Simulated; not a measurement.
# Li2O (Fm-3m): from the cell to its phonons, part 2 of 2

Task: relax Li2O (Fm-3m), then find its harmonic phonons.

DFT r2SCAN, scalar-relativistic, plane waves, PAW; PAW set soft_1.

So far. Step 3 (Tight relaxation): The forces vanish by symmetry and the pressure is 0.006 GPa, within the tolerances set. The cell now holds 7.96 Å³/atom. Step 4 (Zone-centre response): Before it was imposed, the acoustic sum rule was missed by 1.7e-4 eV/Å² and the charge sum rule by 3.9e-5 e. Small misses are needed for a sound result but don't prove that mesh and cutoff are converged. The lowest optical mode is real, 461 cm⁻¹. The relaxed cell has a = 4.571 Å (conventional setting).

## (5) Phonons on a q mesh (continued)

Harmonic thermodynamic functions per atom, from the density of states. Interpolated from a 4×4×4 q mesh. Thermodynamic functions, by row:

| T (K) | F_vib (meV/atom) | S (J/mol-atom/K) | C_V (J/mol-atom/K) |
| --- | --- | --- | --- |
| 0 | 82.98 | 0 | 0 |
| 50 | 82.97 | 0.102 | 0.357 |
| 100 | 82.72 | 1.063 | 3.229 |
| 200 | 79.29 | 6.003 | 11.78 |
| 300 | 69.99 | 11.91 | 17.16 |
| 400 | 54.8 | 17.28 | 20 |
| 500 | 34.43 | 21.93 | 21.59 |
| 600 | 9.57 | 25.95 | 22.53 |
| 700 | -19.19 | 29.47 | 23.13 |
| 800 | -51.39 | 32.59 | 23.54 |
| 900 | -86.64 | 35.38 | 23.82 |
| 1000 | -124.6 | 37.9 | 24.03 |

Harmonic mean-square displacement, third of the trace. Interpolated from a 4×4×4 q mesh. Mean square displacements, by row:

| T (K) | Li1 U_eq (Å²) | Li2 U_eq (Å²) | O3 U_eq (Å²) |
| --- | --- | --- | --- |
| 0 | 0.00583 | 0.00583 | 0.00302 |
| 100 | 0.0061 | 0.0061 | 0.00325 |
| 300 | 0.00894 | 0.00894 | 0.00521 |
| 600 | 0.01525 | 0.01525 | 0.00924 |

Symmetry leaves 8 wavevectors to solve. The lowest mode among them, the acoustic zeros apart, lies at q = (0, 0.25, 0.25) and is real, 188 cm⁻¹.

## (6) Another isotope, element Li, natural mass 6.94 amu

An isotope changes the mass and not the force constants, so no new electronic calculation is needed; the shifts show which modes move this element.

The same force constants with the mass of Li changed from 6.940 to 6.015 u (phonopy, no LO-TO term). Both lists are sorted by frequency; levels can cross, so a row need not hold one and the same mode. Modes under 3 cm⁻¹ are left out. Isotope shifts, by row:

| q | rank | natural mass (cm⁻¹) | changed mass (cm⁻¹) |
| --- | --- | --- | --- |
| 0 0 0 | 4 | 461 | 479.6 |
| 0 0 0 | 5 | 461 | 479.6 |
| 0 0 0 | 6 | 461 | 479.6 |
| 0 0 0 | 7 | 547 | 587.6 |
| 0 0 0 | 8 | 547 | 587.6 |
| 0 0 0 | 9 | 547 | 587.6 |
| 0 0 0.25 | 1 | 191.3 | 196.4 |
| 0 0 0.25 | 2 | 191.3 | 196.4 |
| 0 0 0.25 | 3 | 273.1 | 281.4 |
| 0 0 0.25 | 4 | 461.7 | 483.4 |
| 0 0 0.25 | 5 | 461.7 | 483.4 |
| 0 0 0.25 | 6 | 525.2 | 564 |
| 0 0 0.25 | 7 | 525.2 | 564 |
| 0 0 0.25 | 8 | 547.3 | 587.1 |
| 0 0 0.25 | 9 | 691.5 | 721.8 |
| 0 0 -0.5 | 1 | 287.1 | 290.4 |
| 0 0 -0.5 | 2 | 287.1 | 290.4 |
| 0 0 -0.5 | 3 | 421 | 432.7 |
| 0 0 -0.5 | 4 | 467.3 | 502 |
| 0 0 -0.5 | 5 | 467.3 | 502 |
| 0 0 -0.5 | 6 | 488.2 | 518.3 |
| 0 0 -0.5 | 7 | 488.2 | 518.3 |
| 0 0 -0.5 | 8 | 586 | 613.1 |
| 0 0 -0.5 | 9 | 586.6 | 629.5 |
| 0 0.25 0.25 | 1 | 188 | 195.5 |
| 0 0.25 0.25 | 2 | 188 | 195.5 |
| 0 0.25 0.25 | 3 | 339.5 | 346.2 |
| 0 0.25 0.25 | 4 | 426.2 | 446 |
| 0 0.25 0.25 | 5 | 431.9 | 446 |
| 0 0.25 0.25 | 6 | 431.9 | 457.8 |
| 0 0.25 0.25 | 7 | 575.6 | 618.2 |
| 0 0.25 0.25 | 8 | 575.6 | 618.2 |
| 0 0.25 0.25 | 9 | 738.4 | 777.8 |

A mode of this element alone would shift by +7.41 %. The highest zone-centre frequency without the field goes from 547.0 to 587.6 cm⁻¹ (+7.4 %). The product of the frequency ratios over all optical modes at Γ is 1.395; the product rule, (m/m′)^(3k/2) (M′/M)^(3/2) with k = 2 such atoms and M the mass of the cell, gives 1.395.

## (7) Another isotope, element O, natural mass 15.999 amu

The same for O, from 16.00 to 18.00 u.

The same force constants with the mass of O changed from 15.999 to 17.999 u (phonopy, no LO-TO term). Both lists are sorted by frequency; levels can cross, so a row need not hold one and the same mode. Modes under 3 cm⁻¹ are left out. Isotope shifts, by row:

| q | rank | natural mass (cm⁻¹) | changed mass (cm⁻¹) |
| --- | --- | --- | --- |
| 0 0 0 | 4 | 461 | 449 |
| 0 0 0 | 5 | 461 | 449 |
| 0 0 0 | 6 | 461 | 449 |
| 0 0 0 | 7 | 547 | 547 |
| 0 0 0 | 8 | 547 | 547 |
| 0 0 0 | 9 | 547 | 547 |
| 0 0 0.25 | 1 | 191.3 | 184.3 |
| 0 0 0.25 | 2 | 191.3 | 184.3 |
| 0 0 0.25 | 3 | 273.1 | 263.9 |
| 0 0 0.25 | 4 | 461.7 | 452 |
| 0 0 0.25 | 5 | 461.7 | 452 |
| 0 0 0.25 | 6 | 525.2 | 525.1 |
| 0 0 0.25 | 7 | 525.2 | 525.1 |
| 0 0 0.25 | 8 | 547.3 | 546.7 |
| 0 0 0.25 | 9 | 691.5 | 675.2 |
| 0 0 -0.5 | 1 | 287.1 | 273.3 |
| 0 0 -0.5 | 2 | 287.1 | 273.3 |
| 0 0 -0.5 | 3 | 421 | 406.2 |
| 0 0 -0.5 | 4 | 467.3 | 467.3 |
| 0 0 -0.5 | 5 | 467.3 | 467.3 |
| 0 0 -0.5 | 6 | 488.2 | 483.4 |
| 0 0 -0.5 | 7 | 488.2 | 483.4 |
| 0 0 -0.5 | 8 | 586 | 573.2 |
| 0 0 -0.5 | 9 | 586.6 | 586 |
| 0 0.25 0.25 | 1 | 188 | 183.1 |
| 0 0.25 0.25 | 2 | 188 | 183.1 |
| 0 0.25 0.25 | 3 | 339.5 | 325.3 |
| 0 0.25 0.25 | 4 | 426.2 | 418 |
| 0 0.25 0.25 | 5 | 431.9 | 418 |
| 0 0.25 0.25 | 6 | 431.9 | 426.2 |
| 0 0.25 0.25 | 7 | 575.6 | 575.6 |
| 0 0.25 0.25 | 8 | 575.6 | 575.6 |
| 0 0.25 0.25 | 9 | 738.4 | 726.5 |

A mode of this element alone would shift by -5.72 %. The highest zone-centre frequency without the field goes from 547.0 to 547.0 cm⁻¹ (+0.0 %). The product of the frequency ratios over all optical modes at Γ is 0.924; the product rule, (m/m′)^(3k/2) (M′/M)^(3/2) with k = 1 such atoms and M the mass of the cell, gives 0.924.

## (8) Outcome

```json
{
  "space group after relaxation (within 0.01 Å)": "Fm-3m",
  "volume per atom": "7.96 Å³",
  "gap on the k-mesh": "5.77 eV",
  "highest optical mode at the zone centre (no LO-TO term)": "547 cm⁻¹",
  "top of the zone-centre spectrum with the field": "735 cm⁻¹",
  "lowest optical zone-centre mode": "461 cm⁻¹",
  "mean high-frequency dielectric constant": "2.73",
  "mean static dielectric constant": "6.95",
  "largest Born charge (third of the trace)": "-1.80 e",
  "lowest mode on the q mesh (acoustic modes at Γ apart)": "188 cm⁻¹",
  "highest frequency on the path or at a solved wavevector": "746 cm⁻¹",
  "zero-point energy per atom": "83.0 meV",
  "heat capacity at 300 K": "17.2 J/(mol atoms K)",
  "vibrational entropy at 300 K": "11.9 J/(mol atoms K)",
  "Debye temperature (second moment)": "869 K",
  "imaginary modes on the 4×4×4 q mesh": "none"
}
```

What this shows: The structure is a minimum as far as tested: no mode is imaginary at the 8 irreducible wavevectors of the 4×4×4 mesh, and the softest away from the acoustic zeros lies at 188 cm⁻¹. Without the field, the optical modes at Γ span 461 to 547 cm⁻¹. The highest mode in this list at Γ, 547.0 cm⁻¹, is mostly motion of Li (100 % of the kinetic energy). With the macroscopic field of the longitudinal modes the top of the zone-centre spectrum lies at 735 cm⁻¹, against 547 cm⁻¹ without it. Lattice motion raises the mean dielectric constant from 2.735 to 6.948. The strongest infrared line is at 461 cm⁻¹. The program warns that the interpolation holds no quadrupole term, so branches close to Γ can be off in this crystal. These are harmonic frequencies at zero temperature: anharmonic shifts, linewidths and thermal expansion are left out.

Calculation against experiment:

```
              quantity  measured  r2SCAN, PAW; PAW set soft_1
Raman mode, T2g (cm⁻¹)       520                 547 (+5.2 %)
```

Measured values from arxiv:2306.08735 (2023).

**Verdict.** The Raman mode is off by +5.2 %: fair agreement. The grades are ours: good and fair within 3 and 7 % for the Raman mode. Zero-point motion and thermal expansion are not in the computed Raman mode.

Run time: 2.6 min on 4 threads of Arm Neoverse V1, shared host (DFPT phonons, r2SCAN, Li2O, 3 atoms, k-mesh 8×8×8, cutoff 500 eV, q-mesh 4×4×4).

[Logs are printed without paths, hosts, clocks, repeated set-up lines and the standing remarks that a program may print on its own settings, such as how far it seeks lower states.]

[Hosts, paths, dates, database ids (printed as entryN), source tags and the programs' standing remarks are cut or masked in the printed files.]
